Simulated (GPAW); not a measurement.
## Near-edge structure at the O K edge of NaHO (P2_1)

Aim: the near-edge shape at the O K edge of NaHO (P2_1), and what the core hole does to it.

Method: X-ray absorption from dipole matrix elements to empty bands, plane-wave PAW LDA, in GPAW 26.7.0.

## 1. The structure

It takes space group P2_1 (No. 4, monoclinic). The conventional cell has a = 3.426 Å, b = 3.346 Å, c = 5.295 Å, α = 90.00°, β = 107.30°, γ = 90.00°. Nearest to Na lie 5 O at 2.30 to 2.49 Å and 3 H at 2.37 to 2.56 Å. Nearest to O lie 2 H at 0.97 to 1.97 Å and 5 Na at 2.30 to 2.49 Å. Nearest to H lie 2 O at 0.97 to 1.97 Å and 2 H at 1.84 Å and 3 Na at 2.37 to 2.56 Å. Farther neighbours and most contacts between anions are not listed.

Coordinates:

```xyz
6
Lattice="3.4259 0.0000 0.0000 0.0000 3.3464 0.0000 -1.5746 0.0000 5.0557" Properties=species:S:1:pos:R:3 pbc="T T T"
Na    1.7862    0.9926    3.5106
Na    0.0651    2.6658    1.5451
O     1.7984    0.9163    1.2069
O     0.0528    2.5895    3.8488
H     1.7336    1.4375    0.3870
H     0.1177    3.1107    4.6687
```

## 2. The field without a hole

The ground state comes first: it tells whether the system has a gap, which decides how the excited electron is treated.

Contents of scf.py:

```python
import numpy as np
from ase import Atoms
from ase.parallel import parprint, paropen
from gpaw import GPAW, PW, FermiDirac, Mixer, MixerDif, setup_paths
from gpaw.test import gen
setup_paths.insert(0, '.')
gen('O', name='nch1s', xcname='LDA', corehole=(1, 0, 0), write_xml=True)
from gpaw.mpi import world
world.barrier()

atoms = Atoms('Na2O2H2',
    cell=[[3.42586997, 0, 0],
     [0, 3.3464428, 0],
     [-1.57462326, 0, 5.05565968]],
    scaled_positions=[[0.84053563, 0.29660335, 0.69438083],
     [0.15946437, 0.79660335, 0.30561917],
     [0.63467916, 0.27380271, 0.23872416],
     [0.36532084, 0.77380271, 0.76127584],
     [0.54120049, 0.42955394, 0.07654379],
     [0.45879951, 0.92955394, 0.92345621]],
    pbc=True)
atoms.calc = calc = GPAW(legacy_gpaw=True, mode=PW(500, force_complex_dtype=True), xc='LDA', setups={2: 'nch1s'},
    kpts={'size': (8, 7, 5), 'gamma': True}, occupations=FermiDirac(0.05),
    charge=0, mixer=Mixer(0.1, 5, 50), maxiter=150,
    convergence={'density': 0.0001, 'eigenstates': 1e-6}, txt='scf.txt')
energy = atoms.get_potential_energy() + calc.get_reference_energy()
ef = calc.get_fermi_level()
out = dict(energy=energy, fermi=ef, forces=atoms.get_forces().tolist())
parprint(f'all-electron energy {energy:.4f} eV, Fermi level {ef:.4f} eV')
ev = np.array([[calc.get_eigenvalues(k, s) for k in range(len(calc.get_ibz_k_points()))] for s in range(calc.get_number_of_spins())])
out['homo'], out['lumo'], out['counts'] = ev[ev < ef].max(), ev[ev > ef].min(), sorted(set((ev < ef).sum((0, 2)).tolist()))
out['filled'] = (ev[:, 0] < ef).sum(1).tolist()
import json
with paropen('out.json', 'w') as f:
    json.dump(out, f)
```

On the command line:

```bash
$ OMP_NUM_THREADS=1 mpirun -n 4 gpaw python scf.py
```

Numbers of over 12 decimals in the logs are rounded to 6 here.

What it wrote:

```text
Input parameters:
  convergence: {density: 0.0001,
                eigenstates: 1e-06}
  kpts: {gamma: True,
         size: (8, 7, 5)}
  maxiter: 150
  mixer: {backend: pulay,
          beta: 0.1,
          method: separate,
          nmaxold: 5,
          weight: 50}
  mode: {ecut: 500.0,
         force_complex_dtype: True,
         name: pw}
  occupations: {fixmagmom: False,
                name: fermi-dirac,
                width: 0.05}
  setups: {2: nch1s}

Initialize ...

[... PAW data sets ...]

Reference energy: -12877.491142  # eV

Spin-paired calculation

[... convergence settings ...]
Symmetries present (total): 1
  [... symmetry matrices ...]

280 k-points: 8 x 7 x 5 Monkhorst-Pack grid + [1/16,0.000000,0.000000]
141 k-points in the irreducible part of the Brillouin zone
       k-points in crystal coordinates                weights
   0:     0.00000000    0.00000000    0.00000000          1/280
   1:     0.00000000    0.00000000    0.20000000          2/280
   2:     0.00000000    0.00000000    0.40000000          2/280
   3:     0.00000000    0.14285714   -0.40000000          2/280
   4:     0.00000000    0.14285714   -0.20000000          2/280
   5:     0.00000000    0.14285714    0.00000000          2/280
   6:     0.00000000    0.14285714    0.20000000          2/280
   7:     0.00000000    0.14285714    0.40000000          2/280
   8:     0.00000000    0.28571429   -0.40000000          2/280
   9:     0.00000000    0.28571429   -0.20000000          2/280
          ...
 140:     0.50000000    0.42857143    0.40000000          2/280

Wave functions: Plane wave expansion
  Cutoff energy: 500.000 eV
  Number of coefficients (min, max): 1457, 1488
  Pulay-stress correction: 0.000000 eV/Ang^3 (de/decut=0.000000)
  Using FFTW library
  Wavefunction extrapolation:
    Improved wavefunction reuse through dual PAW basis

Occupation numbers: Fermi-Dirac:
  width: 0.0500  # eV

Eigensolver
   Davidson(niter=2)

Densities:
  Coarse grid: 18*18*28 grid
  Fine grid: 36*36*56 grid
  Total Charge: 0.000000

Density mixing:
  Method: separate
  Backend: pulay
  Linear mixing parameter: 0.1
  old densities: 5
  Width of damping distribution: 1.1
  Damping of long wavelength oscillations: 50

[... Hamiltonian set-up ...]
Number of atoms: 6
Number of atomic orbitals: 24
Number of bands in calculation: 21
Number of valence electrons: 28
Bands to converge: occupied

... initialized

Initializing position-dependent things.

Density initialized from atomic densities
Creating initial wave functions:
  21 bands from LCAO basis set

         H
        O
           Na

        Na
           O
            H

Atomic positions and initial magnetic moments

Positions:
   0 Na     1.786178    0.992566    3.510553    ( 0.0000,  0.0000,  0.0000)
   1 Na     0.065069    2.665788    1.545107    ( 0.0000,  0.0000,  0.0000)
   2 O      1.798428    0.916265    1.206908    ( 0.0000,  0.0000,  0.0000)
   3 O      0.052819    2.589487    3.848752    ( 0.0000,  0.0000,  0.0000)
   4 H      1.733555    1.437478    0.386979    ( 0.0000,  0.0000,  0.0000)
   5 H      0.117692    3.110699    4.668680    ( 0.0000,  0.0000,  0.0000)

Unit cell:
           periodic     x           y           z      points  spacing
  1. axis:    yes    3.425870    0.000000    0.000000    18     0.1817
  2. axis:    yes    0.000000    3.346443    0.000000    18     0.1859
  3. axis:    yes   -1.574623    0.000000    5.055660    28     0.1806

  Lengths:   3.425870   3.346443   5.295199
  Angles:   90.000000 107.299593  90.000000

Effective grid spacing dv^(1/3) = 0.1856

iter:   1   -31.865973
iter:   2   -30.594215   -1.31  -0.97
iter:   3   -29.304343   -1.22  -1.07
iter:   4   -29.204635   -2.44  -1.36
iter:   5   -29.176792   -2.80  -1.63
iter:   6   -29.176607   -3.47  -2.54
iter:   7   -29.174458c  -3.75  -2.47
iter:   8   -29.174476c  -5.18  -3.08
iter:   9   -29.174143c  -4.58  -3.07
iter:  10   -29.174141c  -6.46c -3.81
iter:  11   -29.174142c  -7.01c -4.03c

Converged after 11 iterations.

Dipole moment: (0.000000, 1.696968, -0.000000) |e|*Ang

Energy contributions relative to reference atoms: (reference = -12877.491142)

Kinetic:        +26.916624
Potential:      -25.674172
External:        +0.000000
XC:             -30.405150
Entropy (-ST):   -0.000000
Local:           -0.011443
SIC:             +0.000000
--------------------------
Free energy:    -29.174142
Extrapolated:   -29.174142

Showing only first 2 kpts
 Kpt  Band  Eigenvalues  Occupancy
  0    12     -0.41737    2.00000
  0    13     -0.25774    2.00000
  0    14      3.32876    0.00000
  0    15      9.09110    0.00000

  1    12     -0.44946    2.00000
  1    13     -0.18721    2.00000
  1    14      3.77855    0.00000
  1    15      7.90568    0.00000

Fermi level: 0.94703

Gap: 3.426 eV
Transition (v -> c):
  (s=0, k=2, n=13, [0.00, 0.00, 0.40]) -> (s=0, k=0, n=14, [0.00, 0.00, 0.00])
Direct/indirect transitions are different
Direct gap: 3.587 eV
Transition at: (s=0, k=0, n=13, [0.00, 0.00, 0.00])

Forces in eV/Ang:
  0 Na    0.00005    0.03191   -0.06007
  1 Na   -0.00005    0.03191    0.06007
  2 O     0.04767   -0.48196    0.58329
  3 O    -0.04767   -0.48196   -0.58329
  4 H    -0.05192    0.44837   -0.70813
  5 H     0.05192    0.44837    0.70813
Scalar-relativistic atomic LDA calculation for O (Oxygen, Z=8)
Core hole in 1s state (1s occupation: 2.0)
300 radial gridpoints.
|------------------------------------------------|
|------------------------------------------------|
[... the atom generator's iteration count ...]

Energy contributions:
-------------------------
Kinetic:      +74.266897
XC:            -7.772280
Potential:   -141.018865
-------------------------
Total:        -74.524248

state      eigenvalue         ekin         rmax
-----------------------------------------------
1s^2.0 :   -18.772897    28.821965        0.130
2s^2.0 :    -0.872866     3.204810        0.874
2p^4.0 :    -0.337925     2.553337        0.813
-----------------------------------------------
(units: Bohr and Hartree)

Generating PAW setup
Kinetic energy of the core from tauc = 57.689706
Cutoffs:
rc(s)=1.300
rc(p)=1.130
rc(d)=1.170
rc(vbar)=1.300
rc(comp)=1.260
rc(nct)=1.300

Kinetic energy of the core states: 57.643930
Charge: 0.0
Core electrons: 2.0
Valence electrons: 6.0
Pseudo-core charge: 0.000776
Shape function alpha=6.299
Pseudo-electron charge 5.666261
state    eigenvalue         norm
--------------------------------
2s(2) :    -0.872866     1.079797
*s    :     0.127134
2p(4) :    -0.337925     0.876472
*p    :     0.662075
*d    :     0.000000
--------------------------------

Diagonalizing with gridspacing h=0.050

state   all-electron     PAW
-------------------------------
2s:      -0.872866    -0.873954
2p:      -0.337925    -0.341740
*d:                    0.050276
*f:                    0.077289
-------------------------------
all-electron energy -12906.6653 eV, Fermi level 0.9470 eV
```

Run time: 18 s. Hardware: 4 MPI ranks of AMD EPYC 7R43, shared host; peak memory 0.21 GiB.

The mesh shows a gap of 3.43 eV, so the hole is first treated in a charged cell, without the excited electron.

## 3. Spectrum without a core hole, O atom 3

Without a hole the spectrum is the empty density of states of the right symmetry on the absorber, weighted by matrix elements. It needs only the small cell and serves as the baseline. The data set with a hole of occupation 0 only carries the core orbital.

The absorber has 1 H at 0.97 Å, 3 Na at 2.30 to 2.38 Å and 2 Na at 2.46 to 2.49 Å (6-fold, site symmetry 1).

Contents of xas.py:

```python
import numpy as np
from ase import Atoms
from ase.parallel import parprint, paropen
from gpaw import GPAW, PW, FermiDirac, Mixer, MixerDif, setup_paths
from gpaw.test import gen
setup_paths.insert(0, '.')
gen('O', name='nch1s', xcname='LDA', corehole=(1, 0, 0), write_xml=True)
from gpaw.mpi import world
world.barrier()

atoms = Atoms('Na2O2H2',
    cell=[[3.42586997, 0, 0],
     [0, 3.3464428, 0],
     [-1.57462326, 0, 5.05565968]],
    scaled_positions=[[0.84053563, 0.29660335, 0.69438083],
     [0.15946437, 0.79660335, 0.30561917],
     [0.63467916, 0.27380271, 0.23872416],
     [0.36532084, 0.77380271, 0.76127584],
     [0.54120049, 0.42955394, 0.07654379],
     [0.45879951, 0.92955394, 0.92345621]],
    pbc=True)
atoms.calc = calc = GPAW(legacy_gpaw=True, mode=PW(500, force_complex_dtype=True), xc='LDA', setups={2: 'nch1s'},
    kpts={'size': (8, 7, 5), 'gamma': True}, occupations=FermiDirac(0.02),
    charge=0, mixer=Mixer(0.1, 5, 50), maxiter=150,
    convergence={'density': 0.0001, 'eigenstates': 1e-6}, txt='scf.txt')
energy = atoms.get_potential_energy() + calc.get_reference_energy()
ef = calc.get_fermi_level()
out = dict(energy=energy, fermi=ef, forces=atoms.get_forces().tolist())
parprint(f'all-electron energy {energy:.4f} eV, Fermi level {ef:.4f} eV')
ev = np.array([[calc.get_eigenvalues(k, s) for k in range(len(calc.get_ibz_k_points()))] for s in range(calc.get_number_of_spins())])
out['homo'], out['lumo'], out['counts'] = ev[ev < ef].max(), ev[ev > ef].min(), sorted(set((ev < ef).sum((0, 2)).tolist()))
out['filled'] = (ev[:, 0] < ef).sum(1).tolist()

from ase.units import Ha
from gpaw.xas import dipole_matrix_elements
nb = int(calc.get_number_of_electrons() / 2) + 38
top = nb
nscf = calc.fixed_density(kpts={'size': (7, 7, 5), 'gamma': True},
    convergence={'eigenstates': 1.0}, txt='nscf.txt')
nscf.diagonalize_full_hamiltonian(nbands=nb)
cell = atoms.cell.array
ops = [cell.T @ U.T @ np.linalg.inv(cell.T) for U in nscf.wfs.kd.symmetry.op_scc]
filled = [14]  # bands filled in the ground state, by spin
E = np.arange(-25, 34, 0.1)
fwhm = np.interp(E, [4, 25], [0.9, 3.5])
Y, X, zero, highest = 0, 0, 1e9, 1e9
for spin in range(nscf.get_number_of_spins()):
    wfs = nscf.wfs
    mine = wfs.bd.get_slice()  # this rank's bands
    A = dipole_matrix_elements(wfs.setups[2])
    eps = np.zeros((wfs.kd.nibzkpts, nb))
    d = np.zeros((3, A.shape[1], wfs.kd.nibzkpts, nb), complex)
    for kpt in wfs.kpt_u:
        if kpt.s == spin and 2 in kpt.P_ani:
            eps[kpt.k, mine] = kpt.eps_n * Ha
            d[:, :, kpt.k, mine] = (kpt.weight * wfs.nspins / 2) ** 0.5 * np.inner(A, kpt.P_ani[2])
    world.sum(eps)
    world.sum(d)
    T = np.einsum('amkn,bmkn->abkn', d, d.conj()).real
    T = sum(np.einsum('ai,ijkn,bj->abkn', R, T, R) for R in ops) / len(ops)
    empty = np.ones_like(eps, bool) & (np.arange(nb) >= filled[spin])
    zero, highest = min(zero, eps[empty].min()), min(highest, eps[:, top - 1].min())
    lines = [(eps, T, empty)] if spin == 0 else lines + [(eps, T, empty)]
for eps, T, empty in lines:
    f = np.einsum('aakn->akn', T).reshape(3, -1)
    x = eps.ravel() - zero
    w = np.interp(x, E, fwhm) / 2.35482
    g = np.exp(-0.5 * ((E[:, None] - x) / w) ** 2) / (w * (2 * np.pi) ** 0.5)
    Y = Y + (f * empty.ravel()) @ g.T
    X = X + (f * ~empty.ravel()) @ g.T
out.update(E=E.round(2).tolist(), xas=Y.tolist(), xes=X.tolist(), zero=zero, valid=highest - zero, nk=len(eps), nb=nb)
for i in range(0, len(E), 10):
    parprint(f'{E[i]:7.2f}', *(f'{v:10.3e}' for v in Y[:, i]))
import json
with paropen('out.json', 'w') as f:
    json.dump(out, f)
```

On the command line:

```bash
$ OMP_NUM_THREADS=1 mpirun -n 4 gpaw python xas.py
```

What it wrote:

```text
Input parameters:
  convergence: {density: 0.0001,
                eigenstates: 1e-06}
  kpts: {gamma: True,
         size: (8, 7, 5)}
  maxiter: 150
  mixer: {backend: pulay,
          beta: 0.1,
          method: separate,
          nmaxold: 5,
          weight: 50}
  mode: {ecut: 500.0,
         force_complex_dtype: True,
         name: pw}
  occupations: {fixmagmom: False,
                name: fermi-dirac,
[...]
*p    :     0.662075
*d    :     0.000000
--------------------------------

Diagonalizing with gridspacing h=0.050

state   all-electron     PAW
-------------------------------
2s:      -0.872866    -0.873954
2p:      -0.337925    -0.341740
*d:                    0.050276
*f:                    0.077289
-------------------------------
all-electron energy -12906.6653 eV, Fermi level 0.3520 eV
[...]
32.00  4.607e-05  6.603e-05  5.771e-05
  33.00  4.853e-05  6.553e-05  5.676e-05
[key lines of the parts left out:]
Converged after 11 iterations.
Dipole moment: (0.000000, 1.696968, -0.000000) |e|*Ang
Free energy:    -29.174142
Fermi level: 0.35202
```

Wall time 2.6 min (4 MPI ranks); peak memory 0.46 GiB; 10 min of CPU time.

The O K spectrum, O atom 3, no core hole (energy from the lowest empty level; intensity scaled to a mean of 1 over the first 20 eV; polarised curves are means over the symmetry-equivalent atoms):

| E (eV) | isotropic | ε ∥ x | ε ∥ y | ε ∥ z |
| --- | --- | --- | --- | --- |
| -2.0 | 0.00 | 0.00 | 0.00 | 0.00 |
| -1.0 | 0.00 | 0.00 | 0.00 | 0.00 |
| 0.0 | 0.01 | 0.01 | 0.01 | 0.02 |
| 1.0 | 0.15 | 0.13 | 0.12 | 0.19 |
| 2.0 | 0.45 | 0.43 | 0.41 | 0.50 |
| 3.0 | 0.69 | 0.75 | 0.65 | 0.67 |
| 4.0 | 1.12 | 1.48 | 0.82 | 1.05 |
| 5.0 | 1.21 | 1.26 | 0.97 | 1.39 |
| 6.0 | 2.02 | 1.36 | 2.18 | 2.51 |
| 7.0 | 2.45 | 1.78 | 2.65 | 2.93 |
| 8.0 | 1.77 | 1.17 | 2.17 | 1.96 |
| 9.0 | 1.05 | 0.62 | 1.49 | 1.04 |
| 10.0 | 0.88 | 0.75 | 1.03 | 0.87 |
| 11.0 | 0.88 | 1.05 | 0.68 | 0.90 |
| 12.0 | 0.88 | 1.18 | 0.64 | 0.83 |
| 13.0 | 1.02 | 1.12 | 0.90 | 1.04 |
| 14.0 | 0.97 | 0.85 | 0.94 | 1.12 |
| 15.0 | 0.85 | 0.67 | 0.82 | 1.06 |
| 16.0 | 0.75 | 0.64 | 0.66 | 0.96 |
| 17.0 | 0.67 | 0.66 | 0.56 | 0.79 |
| 18.0 | 0.72 | 0.83 | 0.65 | 0.67 |
| 19.0 | 0.89 | 1.06 | 0.88 | 0.74 |
| 20.0 | 1.06 | 1.22 | 1.04 | 0.91 |
| 21.0 | 1.10 | 1.24 | 1.04 | 1.03 |
| 22.0 | 1.05 | 1.10 | 1.00 | 1.05 |
| 23.0 | 0.97 | 0.89 | 0.97 | 1.06 |
| 24.0 | 0.93 | 0.75 | 0.93 | 1.10 |
| 25.0 | 0.89 | 0.68 | 0.86 | 1.13 |
| 26.0 | 0.82 | 0.63 | 0.74 | 1.10 |
| 27.0 | 0.71 | 0.55 | 0.61 | 0.98 |
| 28.0 | 0.60 | 0.47 | 0.53 | 0.80 |
| 29.0 | 0.55 | 0.44 | 0.54 | 0.66 |
| 30.0 | 0.56 | 0.45 | 0.63 | 0.61 |
| 31.0 | 0.61 | 0.49 | 0.72 | 0.63 |
| 32.0 | 0.65 | 0.53 | 0.76 | 0.67 |

Main maxima below 24 eV (height): 6.8 eV (2.47), 13.3 eV (1.03) and 20.9 eV (1.11). A K edge sees empty p states on the absorber.

The same matrix elements for filled bands give the O K emission of O atom 3 (ground-state approximation; energy from the lowest empty level, largest value 1):

| E (eV) | emission |
| --- | --- |
| -24.00 | 0.00 |
| -23.25 | 0.00 |
| -22.50 | 0.00 |
| -21.75 | 0.00 |
| -21.00 | 0.01 |
| -20.25 | 0.02 |
| -19.50 | 0.01 |
| -18.75 | 0.00 |
| -18.00 | 0.00 |
| -17.25 | 0.00 |
| -16.50 | 0.00 |
| -15.75 | 0.00 |
| -15.00 | 0.00 |
| -14.25 | 0.00 |
| -13.50 | 0.00 |
| -12.75 | 0.00 |
| -12.00 | 0.00 |
| -11.25 | 0.00 |
| -10.50 | 0.00 |
| -9.75 | 0.00 |
| -9.00 | 0.03 |
| -8.25 | 0.33 |
| -7.50 | 0.27 |
| -6.75 | 0.04 |
| -6.00 | 0.02 |
| -5.25 | 0.22 |
| -4.50 | 0.84 |
| -3.75 | 0.75 |
| -3.00 | 0.07 |
| -2.25 | 0.00 |
| -1.50 | 0.00 |
| -0.75 | 0.00 |
| 0.00 | 0.00 |
| 0.75 | 0.00 |
| 1.50 | 0.00 |
| 2.25 | 0.00 |
| 3.00 | 0.00 |

Emission maxima: -8.0 eV (0.39) and -4.2 eV (1.00).

## 4. Supercell without a hole, the energy reference

The photon energy needs a difference of total energies, so the cell and mesh of the coming hole run are first run without a hole.

Contents of scf.py:

```python
import numpy as np
from ase import Atoms
from ase.parallel import parprint, paropen
from gpaw import GPAW, PW, FermiDirac, Mixer, MixerDif, setup_paths
from gpaw.test import gen
setup_paths.insert(0, '.')
gen('O', name='nch1s', xcname='LDA', corehole=(1, 0, 0), write_xml=True)
from gpaw.mpi import world
world.barrier()

atoms = Atoms('Na4O4H4',
    cell=[[-3.42586997, 3.3464428, 0],
     [-3.42586997, -3.3464428, 0],
     [1.85124672, 0, 5.05565968]],
    scaled_positions=[[0.07522427, 0.77862093, 0.69438083],
     [0.57522427, 0.27862093, 0.69438083],
     [0.47137907, 0.67477572, 0.30561917],
     [0.97137907, 0.17477572, 0.30561917],
     [0.93892385, 0.66512115, 0.23872416],
     [0.43892385, 0.16512114, 0.23872416],
     [0.58487886, 0.81107615, 0.76127584],
     [0.08487885, 0.31107615, 0.76127584],
     [0.98244862, 0.55289468, 0.07654379],
     [0.48244862, 0.05289468, 0.07654379],
     [0.69710532, 0.76755138, 0.92345621],
     [0.19710532, 0.26755138, 0.92345621]],
    pbc=True)
atoms.calc = calc = GPAW(legacy_gpaw=True, mode=PW(500, force_complex_dtype=True), xc='LDA', setups={4: 'nch1s'},
    kpts={'size': (4, 4, 4), 'gamma': True}, occupations=FermiDirac(0.02),
    charge=0, mixer=Mixer(0.1, 5, 50), maxiter=150,
    convergence={'density': 0.0001, 'eigenstates': 1e-6}, txt='scf.txt')
energy = atoms.get_potential_energy() + calc.get_reference_energy()
ef = calc.get_fermi_level()
out = dict(energy=energy, fermi=ef, forces=atoms.get_forces().tolist())
parprint(f'all-electron energy {energy:.4f} eV, Fermi level {ef:.4f} eV')
ev = np.array([[calc.get_eigenvalues(k, s) for k in range(len(calc.get_ibz_k_points()))] for s in range(calc.get_number_of_spins())])
out['homo'], out['lumo'], out['counts'] = ev[ev < ef].max(), ev[ev > ef].min(), sorted(set((ev < ef).sum((0, 2)).tolist()))
out['filled'] = (ev[:, 0] < ef).sum(1).tolist()
import json
with paropen('out.json', 'w') as f:
    json.dump(out, f)
```

On the command line:

```bash
$ OMP_NUM_THREADS=1 mpirun -n 4 gpaw python scf.py
```

What it wrote:

```text
Input parameters:
  convergence: {density: 0.0001,
                eigenstates: 1e-06}
  kpts: {gamma: True,
         size: (4, 4, 4)}
  maxiter: 150
  mixer: {backend: pulay,
          beta: 0.1,
          method: separate,
          nmaxold: 5,
          weight: 50}
  mode: {ecut: 500.0,
         force_complex_dtype: True,
         name: pw}
  occupations: {fixmagmom: False,
                name: fermi-dirac,
[...]
--------------------------------
2s(2) :    -0.872866     1.079797
*s    :     0.127134
2p(4) :    -0.337925     0.876472
*p    :     0.662075
*d    :     0.000000
--------------------------------

Diagonalizing with gridspacing h=0.050

state   all-electron     PAW
-------------------------------
2s:      -0.872866    -0.873954
2p:      -0.337925    -0.341740
*d:                    0.050276
*f:                    0.077289
-------------------------------
all-electron energy -25813.3291 eV, Fermi level 0.3705 eV
[key lines of the parts left out:]
Converged after 11 iterations.
Dipole moment: (0.523222, 2.472951, 0.000004) |e|*Ang
Free energy:    -58.346768
Fermi level: 0.37050
```

It took 26 s on 4 MPI ranks; peak memory 0.24 GiB.

Reference energy: -25813.329 eV with the cores included.

(Part 1 of 3 ends here.)

[Banner, clock and machine lines of the logs are left out without a mark of their own.]

[Logs are printed without paths, hosts, clocks, repeated set-up lines and the standing remarks that a program may print on its own settings, such as how far it seeks lower states.]

[Hosts, paths, dates, database ids (printed as entryN), source tags and the programs' standing remarks are cut or masked in the printed files.]

[Lists of maxima count a maximum above −3 eV only where it reaches 4 % of the highest in the window and stands out from its surroundings by 2 % of it (1.5 % where it reaches 55 %); shoulders and weaker maxima are passed over, and of the rest the first, up to two pre-edge ones and the few strongest are named.]
